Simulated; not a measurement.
# NiTe2 (P-3m1): electron–phonon coupling and resistivity

The plan: relax NiTe2 (P-3m1), check its phonons, and, if the lattice is stable, compute its Eliashberg function and ρ(T).

Program: an electronic-structure code. Level of theory: DFT PBEsol, scalar-relativistic, plane waves, PAW. Results are calculated unless marked as measured.

**Measured values to reproduce.**

For NiTe2 (single crystal grown from Te solution), “Topological Type-II Dirac Fermions Approaching the Fermi Level in a Transition Metal Dichalcogenide NiTe2” (2018, arxiv:1808.07610) gives, by low-temperature heat capacity: Sommerfeld coefficient γ (electronic specific heat coefficient) 5.71 mJ/(mol K²).

**1. Starting point**

Symmetry: P-3m1, No. 164, trigonal system. The conventional cell has a = 3.861 Å, b = 3.861 Å, c = 5.297 Å, α = 90.00°, β = 90.00°, γ = 120.00°. Nearest to Ni lie 6 Te at 2.59 Å. Nearest to Te lie 3 Ni at 2.59 Å. Farther neighbours and most contacts between anions are not listed.

**2. Relaxing cell and atoms**

Lattice constant and positions set the bands and the force constants, so the cell is relaxed first.

input.yaml reads:

```yaml
crystal:
  lattice:
    - [3.861, 0.0, 0.0]
    - [-1.9305, 3.343724084, 0.0]
    - [0.0, 0.0, 5.297]
  atoms:
    - { symbol: Ni, position: [0.0, 0.0, 0.0] }
    - { symbol: Te, position: [0.3333333333, 0.6666666667, 0.25] }
    - { symbol: Te, position: [0.6666666667, 0.3333333333, 0.75] }
kpoints:
  mp_grid: { grid: [9, 9, 6] }
hamiltonian:
  xc: pbesol
scf:
  occupations: { method: gaussian, width: 0.1 }
output:
  forces: true
  stress: true
  eigenvalues: true
  write_density: true
  write_potential: true
  elf: true
  volumetric_format: npy
relax:
  adjacent_minimum: "off"
  f_tol: 0.005
  max_steps: 80
  cell: { stress_tol: 0.05 }
```

On the command line:

```bash
dft run input.yaml --threads 8 --pin off --max-ram 16384MiB --backend cpu --events-out ev --progress --plain --runs-dir out
```

Numbers of over 12 decimals in the logs are rounded to 6 here.

The program printed:

```text
Engine: dft, aarch64-unknown-linux-gnu
Pseudopotentials: kind: paw
Pseudopotential: Ni, paw, valence charge 18, recommended cutoff 420 eV (normal), Ni.paw
Pseudopotential: Te, paw, valence charge 16, recommended cutoff 420 eV (normal), Te.paw
Functional definition: PBEsol
  exchange = pbesol_x
  correlation = pbesol_c
Crystal: 3 atoms, lattice volume = 68.385 Å³
Basis set: ecut = 420 eV, 1325 PW (Γ), exchange–correlation on 54×54×72 points (8 copies of the dense FFT grid, shifted against one another)
Bands: 30, of which v1, the nominal top of the filled ones, is band 25 counted from 1 (24 counted from 0)
Symmetry: 12 space group operations
Space group: P-3m1 (ITA 164), of the structure as read, at distance tolerance 4.1e-5 Å
k-points: 62 of 486
Non-local potential: Ni, projectors of the file, l = 0: 3, l = 1: 2, l = 2: 3, l = 3: 1
Non-local potential: Te, projectors of the file, l = 0: 2, l = 1: 2, l = 2: 2, l = 3: 2
PAW form: soft (Blöchl's): semilocal exchange-correlation on the pseudo side does not see the compensation charge
PAW frozen core: Ni, regenerated for the run's functional, and the local potential with it (the file was generated under x = pbe(κ = 0.804, μ = 0.219515), c = pbe(β = 0.066725))
PAW frozen core: Te, regenerated for the run's functional, and the local potential with it (the file was generated under x = pbe(κ = 0.804, μ = 0.219515), c = pbe(β = 0.066725))
PAW one-centre angular grid: Ni, 590 points (default); XC on 64 Gauss nodes
PAW one-centre angular grid: Te, 590 points (default); XC on 64 Gauss nodes
Initial density: superposition of atomic densities (neutral atoms: chi_scale 0, normalization atom), corrected by the library's trained network
Initial wavefunctions: pseudopotential atomic-orbital guess
Functional: x = pbesol(κ = 0.804, μ = 0.123457), c = pbesol(β = 0.046)
SCF iter   1: F=—  HF=-19608.761208 eV  |F-HF|=—  |Δ(HF+E_count)|=         —  Δρ=1.68e-2  dr2=1.37e-1  ethr=1.77e-3  ⟨swp⟩=6.0  Hψ=7771  notcnv=0
preconditioner: auto → LDOS  [metal: Δε(μ)=0.008 eV  Ē_g=8.127 eV  σ=0.100 eV  W_gap=0.05  n_scr=22 (ndim 8)  ℏωp=21.1 eV  f_vac=0.013  D(μ)=2.12/eV (n_scr^D=20)  β→1.0]
SCF iter   2: F=—  HF=-19608.760954 eV  |F-HF|=—  |Δ(HF+E_count)|=   2.55e-4  Δρ=1.36e-2  dr2=6.78e-2  ethr=2.75e-4  ⟨swp⟩=2.0  Hψ=3081  notcnv=0  defer=38
SCF iter   3: F=—  HF=-19608.749474 eV  |F-HF|=—  |Δ(HF+E_count)|=   1.15e-2  Δρ=1.08e-3  dr2=1.08e-3  ethr=1.36e-4  ⟨swp⟩=2.0  Hψ=2469  notcnv=0  defer=38
SCF iter   4: F=—  HF=-19608.749480 eV  |F-HF|=—  |Δ(HF+E_count)|=   6.11e-6  Δρ=5.75e-4  dr2=2.04e-4  ethr=2.17e-6  ⟨swp⟩=3.0  Hψ=3676  notcnv=0  defer=38
SCF iter   5: F=—  HF=-19608.749472 eV  |F-HF|=—  |Δ(HF+E_count)|=   8.11e-6  Δρ=1.73e-4  dr2=1.14e-5  ethr=4.08e-7  ⟨swp⟩=3.0  Hψ=3133  notcnv=0  defer=38
SCF iter   6: F=—  HF=-19608.749455 eV  |F-HF|=—  |Δ(HF+E_count)|=   1.75e-5  Δρ=4.35e-5  dr2=6.64e-7  ethr=2.27e-8  ⟨swp⟩=2.3  Hψ=3132  notcnv=0  defer=37
SCF iter   7: F=-19608.749455 eV  HF=-19608.749455 eV  |F-HF|=6.17e-8  |Δ(HF+E_count)|=   1.34e-7  Δρ=1.16e-5  dr2=8.50e-8  ethr=2.00e-10  ⟨swp⟩=11.8  Hψ=13735  notcnv=0
SCF 1 converged in 7 iterations: F = -19608.749455 eV  dr2 = 8.50e-8
  greatest PAW one-centre occupation: 1.001 electrons in one spin orbital (limit 2), on the Ni atom at site 0 (counted from 0), in its partial waves of l = 1
relax step   1: F+E_penalty+E_count = -19608.74945483 eV  Δ(F+E_penalty+E_count) = +0.000e0 eV  max|allowed force component| = 2.687e-1 eV/Å  Δτ_max = 0.0000 Å  P = -3.230 GPa  Ω = 68.385 Å³  (7 SCF iters, dr2 threshold 1.00e-7 eV, accepted)
Crystal: 3 atoms, lattice volume = 62.784 Å³
Basis set: ecut = 420 eV, 1241 PW (Γ), exchange–correlation on 54×54×72 points (8 copies of the dense FFT grid, shifted against one another)
Initial density: handed on by an earlier stage of this run
Initial wavefunctions: those handed on with the density
iter 1 solved again at ethr=6.63e-4 eV; its pass at ethr=3.10e-3 eV (dr2=3.32e-1 eV) is discarded
SCF iter   1: F=—  HF=-19608.793037 eV  |F-HF|=—  |Δ(HF+E_count)|=         —  Δρ=2.07e-2  dr2=3.26e-1  ethr=6.63e-4  ⟨swp⟩=1.1  Hψ=9538  notcnv=0
preconditioner: auto → Kerker (q_TF=auto, 2.627 Å⁻¹)  [metal: Δε(μ)=0.045 eV  Ē_g=8.622 eV  σ=0.100 eV  W_gap=0.25  n_scr=22 (ndim 8)  ℏωp=22.0 eV  f_vac=0.003  D(μ)=1.46/eV (n_scr^D=8)]
SCF iter   2: F=—  HF=-19608.769202 eV  |F-HF|=—  |Δ(HF+E_count)|=   2.38e-2  Δρ=7.51e-3  dr2=7.45e-2  ethr=6.53e-4  ⟨swp⟩=2.0  Hψ=2104  notcnv=0
SCF iter   3: F=—  HF=-19608.759675 eV  |F-HF|=—  |Δ(HF+E_count)|=   9.53e-3  Δρ=2.57e-3  dr2=9.97e-3  ethr=1.49e-4  ⟨swp⟩=1.1  Hψ=1865  notcnv=0
SCF iter   4: F=—  HF=-19608.758651 eV  |F-HF|=—  |Δ(HF+E_count)|=   1.02e-3  Δρ=1.51e-3  dr2=9.29e-4  ethr=1.99e-5  ⟨swp⟩=2.0  Hψ=2955  notcnv=0
SCF iter   5: F=—  HF=-19608.758552 eV  |F-HF|=—  |Δ(HF+E_count)|=   9.92e-5  Δρ=3.01e-4  dr2=1.02e-4  ethr=1.86e-6  ⟨swp⟩=2.0  Hψ=2461  notcnv=0
SCF iter   6: F=—  HF=-19608.758551 eV  |F-HF|=—  |Δ(HF+E_count)|=   8.25e-7  Δρ=1.04e-4  dr2=1.06e-5  ethr=2.05e-7  ⟨swp⟩=2.1  Hψ=2420  notcnv=0
SCF iter   7: F=—  HF=-19608.758550 eV  |F-HF|=—  |Δ(HF+E_count)|=   9.87e-7  Δρ=7.80e-5  dr2=3.71e-6  ethr=2.12e-8  ⟨swp⟩=2.5  Hψ=3368  notcnv=0
SCF iter   8: F=-19608.758550 eV  HF=-19608.758550 eV  |F-HF|=5.78e-8  |Δ(HF+E_count)|=   3.30e-7  Δρ=1.03e-5  dr2=1.01e-7  ethr=6.00e-10  ⟨swp⟩=9.9  Hψ=15225  notcnv=0
SCF 2 converged in 8 iterations: F = -19608.758550 eV  dr2 = 1.01e-7
relax step   2: F+E_penalty+E_count = -19608.75854954 eV  Δ(F+E_penalty+E_count) = -9.095e-3 eV  max|allowed force component| = 3.981e-2 eV/Å  Δτ_max = 0.0392 Å  P = +3.031 GPa  Ω = 62.784 Å³  energy of the carried Pulay correction = +1.366e-3 eV  (8 SCF iters, dr2 threshold 3.00e-7 eV, accepted)
Crystal: 3 atoms, lattice volume = 66.003 Å³
Basis set: ecut = 420 eV, 1277 PW (Γ), exchange–correlation on 54×54×72 points (8 copies of the dense FFT grid, shifted against one another)
iter 1 solved again at ethr=3.08e-4 eV; its pass at ethr=3.10e-3 eV (dr2=1.54e-1 eV) is discarded
SCF iter   1: F=—  HF=-19608.792824 eV  |F-HF|=—  |Δ(HF+E_count)|=         —  Δρ=1.44e-2  dr2=1.55e-1  ethr=3.08e-4  ⟨swp⟩=1.0  Hψ=9415  notcnv=0
preconditioner: auto → LDOS  [metal: Δε(μ)=0.031 eV  Ē_g=8.317 eV  σ=0.100 eV  W_gap=0.17  n_scr=22 (ndim 8)  ℏωp=21.4 eV  f_vac=0.011  D(μ)=1.69/eV (n_scr^D=8)  β→1.0]
SCF iter   2: F=—  HF=-19608.780657 eV  |F-HF|=—  |Δ(HF+E_count)|=   1.22e-2  Δρ=6.23e-3  dr2=1.79e-2  ethr=3.08e-4  ⟨swp⟩=2.1  Hψ=2399  notcnv=0
SCF iter   3: F=—  HF=-19608.779070 eV  |F-HF|=—  |Δ(HF+E_count)|=   1.59e-3  Δρ=2.63e-3  dr2=3.53e-3  ethr=3.57e-5  ⟨swp⟩=2.0  Hψ=3463  notcnv=0
SCF iter   4: F=—  HF=-19608.778601 eV  |F-HF|=—  |Δ(HF+E_count)|=   4.69e-4  Δρ=3.31e-4  dr2=6.39e-5  ethr=7.07e-6  ⟨swp⟩=2.1  Hψ=2294  notcnv=0
SCF iter   5: F=—  HF=-19608.778581 eV  |F-HF|=—  |Δ(HF+E_count)|=   1.95e-5  Δρ=1.40e-4  dr2=1.04e-5  ethr=1.28e-7  ⟨swp⟩=2.0  Hψ=3298  notcnv=0
SCF iter   6: F=—  HF=-19608.778579 eV  |F-HF|=—  |Δ(HF+E_count)|=   2.00e-6  Δρ=4.72e-5  dr2=1.95e-6  ethr=2.08e-8  ⟨swp⟩=2.3  Hψ=2905  notcnv=0
SCF iter   7: F=—  HF=-19608.778579 eV  |F-HF|=—  |Δ(HF+E_count)|=   2.18e-7  Δρ=2.06e-5  dr2=3.17e-7  ethr=3.89e-9  ⟨swp⟩=2.4  Hψ=3128  notcnv=0
SCF iter   8: F=-19608.778579 eV  HF=-19608.778579 eV  |F-HF|=6.96e-9  |Δ(HF+E_count)|=   1.57e-8  Δρ=4.40e-6  dr2=1.37e-8  ethr=6.00e-10  ⟨swp⟩=10.9  Hψ=13980  notcnv=0
SCF 3 converged in 8 iterations: F = -19608.778579 eV  dr2 = 1.37e-8
relax step   3: F+E_penalty+E_count = -19608.77857887 eV  Δ(F+E_penalty+E_count) = -2.003e-2 eV  max|allowed force component| = 1.403e-1 eV/Å  Δτ_max = 0.0534 Å  P = -0.062 GPa  Ω = 66.003 Å³  energy of the carried Pulay correction = +5.670e-4 eV  (8 SCF iters, dr2 threshold 3.00e-7 eV, accepted)
[...]
relax step   4: F+E_penalty+E_count = -19608.78163976 eV  Δ(F+E_penalty+E_count) = -3.061e-3 eV  max|allowed force component| = 3.563e-2 eV/Å  Δτ_max = 0.0174 Å  P = +0.016 GPa  Ω = 65.506 Å³  energy of the carried Pulay correction = +6.878e-4 eV  (6 SCF iters, dr2 threshold 3.00e-7 eV, accepted)
[...]
relax step   5: F+E_penalty+E_count = -19608.78182475 eV  Δ(F+E_penalty+E_count) = -1.850e-4 eV  max|allowed force component| = 2.798e-3 eV/Å  Δτ_max = 0.0051 Å  P = -0.029 GPa  Ω = 65.422 Å³  energy of the carried Pulay correction = +7.085e-4 eV  (6 SCF iters, dr2 threshold 7.94e-8 eV, accepted)
Initial wavefunctions: pseudopotential atomic-orbital guess (no wavefunctions were taken with the density)
iter 1 solved again at ethr=9.93e-8 eV; its pass at ethr=3.10e-3 eV (dr2=4.97e-5 eV) is discarded
SCF iter   1: F=—  HF=-19608.781088 eV  |F-HF|=—  |Δ(HF+E_count)|=         —  Δρ=5.54e-5  dr2=2.84e-7  ethr=9.93e-8  ⟨swp⟩=3.8  Hψ=12626  notcnv=0
preconditioner: auto → Kerker (q_TF=auto, 2.609 Å⁻¹)  [metal: Δε(μ)=0.006 eV  Ē_g=8.373 eV  σ=0.100 eV  W_gap=0.03  n_scr=22 (ndim 8)  ℏωp=21.5 eV  f_vac=0.008  D(μ)=1.76/eV (n_scr^D=8)]
SCF iter   2: F=—  HF=-19608.781086 eV  |F-HF|=—  |Δ(HF+E_count)|=   1.97e-6  Δρ=3.13e-5  dr2=2.03e-7  ethr=5.68e-10  ⟨swp⟩=2.0  Hψ=3410  notcnv=0
SCF iter   3: F=—  HF=-19608.781086 eV  |F-HF|=—  |Δ(HF+E_count)|=   5.69e-8  Δρ=7.41e-6  dr2=9.09e-9  ethr=4.06e-10  ⟨swp⟩=2.3  Hψ=3141  notcnv=0
SCF iter   4: F=—  HF=-19608.781086 eV  |F-HF|=—  |Δ(HF+E_count)|=   4.08e-9  Δρ=1.88e-6  dr2=1.64e-9  ethr=1.82e-11  ⟨swp⟩=2.0  Hψ=3217  notcnv=0
SCF iter   5: F=—  HF=-19608.781086 eV  |F-HF|=—  |Δ(HF+E_count)|=  3.27e-10  Δρ=1.05e-6  dr2=8.14e-10  ethr=3.27e-12  ⟨swp⟩=2.0  Hψ=2385  notcnv=0
SCF iter   6: F=—  HF=-19608.781086 eV  |F-HF|=—  |Δ(HF+E_count)|=  4.00e-11  Δρ=2.37e-7  dr2=8.18e-11  ethr=1.63e-12  ⟨swp⟩=1.0  Hψ=1862  notcnv=0
SCF iter   7: F=-19608.781086 eV  HF=-19608.781086 eV  |F-HF|=7.28e-12  |Δ(HF+E_count)|=  3.64e-12  Δρ=9.49e-8  dr2=1.08e-11  ethr=1.00e-12  ⟨swp⟩=6.8  Hψ=8935  notcnv=0
SCF 6 converged in 7 iterations: F = -19608.781086 eV  dr2 = 1.08e-11
relax step   6: F+E_penalty+E_count = -19608.78108618 eV  Δ(F+E_penalty+E_count) = +7.386e-4 eV  max|allowed force component| = 2.765e-3 eV/Å  Δτ_max = 0.0000 Å  P = -0.026 GPa  Ω = 65.422 Å³  stress off target by 4.12e-2 GPa  SCF on the basis re-selected at this cell (its energy is not comparable with the rows above)  (7 SCF iters)
basis re-selected at this cell: Δ(F+E_penalty+E_count) = +7.386e-4 eV, ΔP = +0.003 GPa vs the last step (what re-selecting the basis moved, of the pressure what is left beyond the Pulay correction that the steps carried, after the strain that the cell walked since its last selection, with what the two solves' SCF thresholds leave and, on support functions, any second-order correction that the steps lacked; it is no m [...]
SCF converged after 7 iterations
Free energy (F): -19608.781086 eV
Harris-Foulkes:  -19608.781086 eV  (|F-HF|=7.28e-12)
Internal energy: -19608.772309 eV  (E = F + TS)
E sigma→0 (E₀):  -19608.776698 eV
Entropy (-TS):   -0.008777 eV (-2.926 meV/atom)
Fermi energy:    12.967122 eV
--- Per-component energies (eV) ---
  E_band       = -786.984023
  E_kinetic    = 648.652498
  E_local      = -6843.585009  (includes V_loc(G=0)·N_el)
  E_nonlocal   = 23.336504
  E_hartree    = 3496.861069
  E_xc         = -332.843303
  E_vxc        = -319.861114  (∫ρ·V_xc dr)
  E_paw        = -10767.317518  (= ΣΔE_a)
  E_vpaw       = -1289.249059  (= ΣTr[D̂ρ^β])
  E_aug_tail   = 0.000032  (compensation charges beyond the density's cutoff)
  E_ewald      = -5834.823501
  E_core_change = 0.946919  (= ΣΔE_core)
  E_smearing   = -0.008777  (= −TS)
  E_closure    = -0.000000  (closes the sum)
  Σ components = -19608.781086   (vs F -19608.781086, Δ=0.00e0)
--- Forces (eV/Å), atoms counted from 1 ---
  atom   1  Ni     0.00000000     0.00000000     0.00000000
  atom   2  Te    -0.00000000     0.00000000    -0.00276546
  atom   3  Te     0.00000000     0.00000000     0.00276546
  max |Σ_I F_I| component: 1.45e-19 eV/Å
--- Stress (GPa, compression-positive) ---
       -0.018659      -0.000000      -0.000000
       -0.000000      -0.018659      -0.000000
       -0.000000      -0.000000      -0.041215
  P = ⅓ Tr σ = -0.0262 GPa (-0.262 kbar)
--- Band table (eV; the first three rows and the last of 62) ---
  k-point 0: bands = [... 21 lower, 11.2221, 13.1913, 13.1913, 13.8045, 13.8045, 15.4872, 16.2744, 18.4320, ... 1 higher]
  k-point 1: bands = [... 21 lower, 11.2267, 12.9691, 12.9691, 14.0733, 14.0733, 14.7635, 16.4651, 18.6799, ... 1 higher]
  k-point 2: bands = [... 21 lower, 11.2303, 12.6867, 12.6867, 13.2943, 14.4658, 14.4658, 17.0175, 18.4482, ... 1 higher]
  k-point 61: bands = [... 21 lower, 10.3577, 10.8594, 11.1381, 11.1381, 15.2957, 15.2957, 20.0398, 20.0398, ... 1 higher]
--- Relaxed structure (5 steps of the walk, 5 accepted, 1 SCFs on fresh bases) ---
  F+E_penalty+E_count = -19608.78108618 eV   max|allowed force component| = 2.765e-3 eV/Å   (the final SCF, on the basis selected at the relaxed cell)
  cell:  # Å, volume = 65.4219 Å³
    - [3.836898, 0, -1.8568244749539692e-17]
    - [-1.918449, 3.322851, 9.284122374769846e-18]
    - [-2.5474227515794904e-17, 0, 5.131356]
  atoms:
    - { symbol: Ni, position: [0, 0, 4.366555851681599e-19] }
    - { symbol: Te, position: [0.333333, 0.666667, 0.251554] }
    - { symbol: Te, position: [0.666667, 0.333333, 0.748446] }
```

Wall time 7.4 s (8 threads of Arm Neoverse V1, shared host); peak memory 0.54 GiB.

This run has no spin polarisation, although Ni can carry a moment.

Relaxation path:

```csv
step,energy less that of the first step (eV),largest force component (eV/Å),pressure (GPa),volume (Å³)
1,0.0000,0.2687,-3.23,68.38
2,-0.0091,0.0398,3.03,62.78
3,-0.0291,0.1403,-0.06,66.00
4,-0.0322,0.0356,0.02,65.51
5,-0.0324,0.0028,-0.03,65.42
6*,-0.0316,0.0028,-0.03,65.42
```

Relaxation steps marked * repeat the geometry before them on a plane-wave basis chosen anew for their cell, so energy and pressure can jump there.

The run keeps the 12 symmetry operations that it works with, so distortions that break them were not tested.

```csv
"conventional cell, symmetrised",before,after,change
a (Å),3.861,3.837,-0.6 %
b (Å),3.861,3.837,-0.6 %
c (Å),5.297,5.131,-3.1 %
volume (Å³/atom),22.79,21.81,-4.3 %
```

The relaxed structure:

```
Ni Te
1.0
     3.83690    0.00000    0.00000
    -1.91845    3.32285    0.00000
     0.00000    0.00000    5.13136
Ni Te
1 2
Cartesian
  0.0000 0.0000 0.0000
  0.0000 2.2152 1.2908
  1.9184 1.1076 3.8405
```

This step gave:

```
pressure          : -0.02618 GPa
volume per atom   : 21.81 Å³
metallic on mesh  : yes
gap on the k-mesh : 0 eV
```

ELF in the ac plane at fractional y = 0.333, with atoms of Te within 0.2 Å of it. It is the smooth field of the valence electrons, not physical close to the nuclei.

Ten even steps from '0' (0.04) to '9' (0.62), each cell a mean:
```
33223577666776
53234787655688
74336885212478
85347873000268
84237873010268
73126885201478
52014887645788
31112689988997
22222368999974
45654334566432
68887421222123
89998641000125
89998741000136
99999751000136
89998741000136
78887531000124
45555432222233
33333344555544
```
Columns run along a (3.8 Å), rows up along c (5.1 Å). Atoms in or near the plane, at fractional coordinates: Te at (0.67, 0.75).

Electrostatic potential energy in the ac plane at fractional y = 0.333, with atoms of Te within 0.2 Å of it. With pseudopotentials it is smooth inside the atoms' cores, unlike the true potential.

Ten even steps from '_' (-6 eV) to '@' (40 eV), each cell a mean:
```
==------====--::......::----
==========--::__________..--
--========::____==##**::__::
--========::__--@@@@@@**__..
--========::__==@@@@@@**__..
--========::__..**@@%%--__..
==========--..__..::::____::
============--::______..----
==============----::----====
============================
==------====================
----::----==================
--::::::----================
--::::::::--================
--::::::----================
----------==================
----------==================
==--------======--------====
```
Columns run along a (3.8 Å; values clipped at the 3rd and 97th percentile), rows up along c (5.1 Å). Atoms in or near the plane, at fractional coordinates: Te at (0.67, 0.75).

Valence density in the ac plane at fractional y = 0.333, with atoms of Te within 0.2 Å of it. It is the smooth field of the valence electrons, not physical close to the nuclei.

Ten steps, logarithmic in the rise over the least value, from '_' (0 e/Å³) to '@' (15 e/Å³), each cell a mean:
```
....::......::::::::::::::..
..........::::--==++==--::::
..........::--++##%%##**--::
....__....::--**%%@@@@##==--
....____..::--##@@@@@@%%++--
..______..::--**%%%%%%**==::
..________..::==++****==--::
__________....::------::::..
____________....::::::......
____....________......______
............________________
..::::::....______________..
::::::::::....____________..
::::::::::....____________..
::::::::::....____________..
::::::::::....____________..
..::::::::....__________....
..::::::....................
```
Columns run along a (3.8 Å), rows up along c (5.1 Å). Atoms in or near the plane, at fractional coordinates: Te at (0.67, 0.75).

The largest force is now 0.0028 eV/Å and the largest stress component 0.041 GPa.

**3. Tight relaxation**

Residual forces and stress shift phonon frequencies, so the cell is relaxed again, with tight thresholds and the mesh and smearing of this input.

input.yaml reads:

```yaml
crystal:
  lattice:
    - [3.8368977316, 0.0, 0.0]
    - [-1.9184488658, 3.3228509073, 0.0]
    - [0.0, 0.0, 5.1313557108]
  atoms:
    - { symbol: Ni, position: [0.0, 0.0, 0.0] }
    - { symbol: Te, position: [0.3333333333, 0.6666666667, 0.2515535208] }
    - { symbol: Te, position: [0.6666666667, 0.3333333333, 0.7484464792] }
kpoints:
  mp_grid: { grid: [9, 9, 6] }
hamiltonian:
  xc: pbesol
scf:
  occupations: { method: methfessel_paxton, width: 0.2 }
output:
  forces: true
  stress: true
  eigenvalues: true
relax:
  adjacent_minimum: "off"
  f_tol: 0.001
  max_steps: 60
  cell: { stress_tol: 0.01 }
```

The program printed:

```text
[the first part of the log is left out]
  E_paw        = -10767.311985  (= ΣΔE_a)
  E_vpaw       = -1289.239547  (= ΣTr[D̂ρ^β])
  E_aug_tail   = 0.000025  (compensation charges beyond the density's cutoff)
  E_ewald      = -5834.143091
  E_core_change = 0.946919  (= ΣΔE_core)
  E_smearing   = 0.000229  (= −TS)
  E_closure    = -0.000000  (closes the sum)
  Σ components = -19608.776802   (vs F -19608.776802, Δ=0.00e0)
--- Forces (eV/Å), atoms counted from 1 ---
  atom   1  Ni     0.00000000     0.00000000     0.00000000
[...]
-0.000000       0.000215       0.000000
       -0.000000       0.000000       0.000090
  P = ⅓ Tr σ = 0.0002 GPa (0.002 kbar)
--- Band table (eV; the first three rows and the last of 62) ---
[...]
--- Relaxed structure (5 steps of the walk, 5 accepted, 1 SCFs on fresh bases) ---
[...]
cell:  # Å, volume = 65.4148 Å³
    - [3.836001, 0, 0]
    - [-1.918001, 3.322074, 0]
    - [0, 0, 5.133194]
  atoms:
    - { symbol: Ni, position: [0, 0, 0] }
    - { symbol: Te, position: [0.333333, 0.666667, 0.251472] }
    - { symbol: Te, position: [0.666667, 0.333333, 0.748528] }
```

Run time: 5.9 s. Hardware: 8 threads; peak memory 0.52 GiB; 40 s of CPU time.

Little changed from the start: no atom moved by 0.005 Å and no cell edge by 0.1 %.

This step gave:

```yaml
pressure: 1.73e-4 GPa
volume_per_atom: 21.80 Å³
```

The largest force is now 1.5e-5 eV/Å and the largest stress component 2.1e-4 GPa, small enough for phonons.

(Continued in part 2 of 3.)

[Logs are printed without paths, hosts, clocks, repeated set-up lines and the standing remarks that a program may print on its own settings, such as how far it seeks lower states.]

[Hosts, paths, dates, database ids (printed as entryN), source tags and the programs' standing remarks are cut or masked in the printed files.]
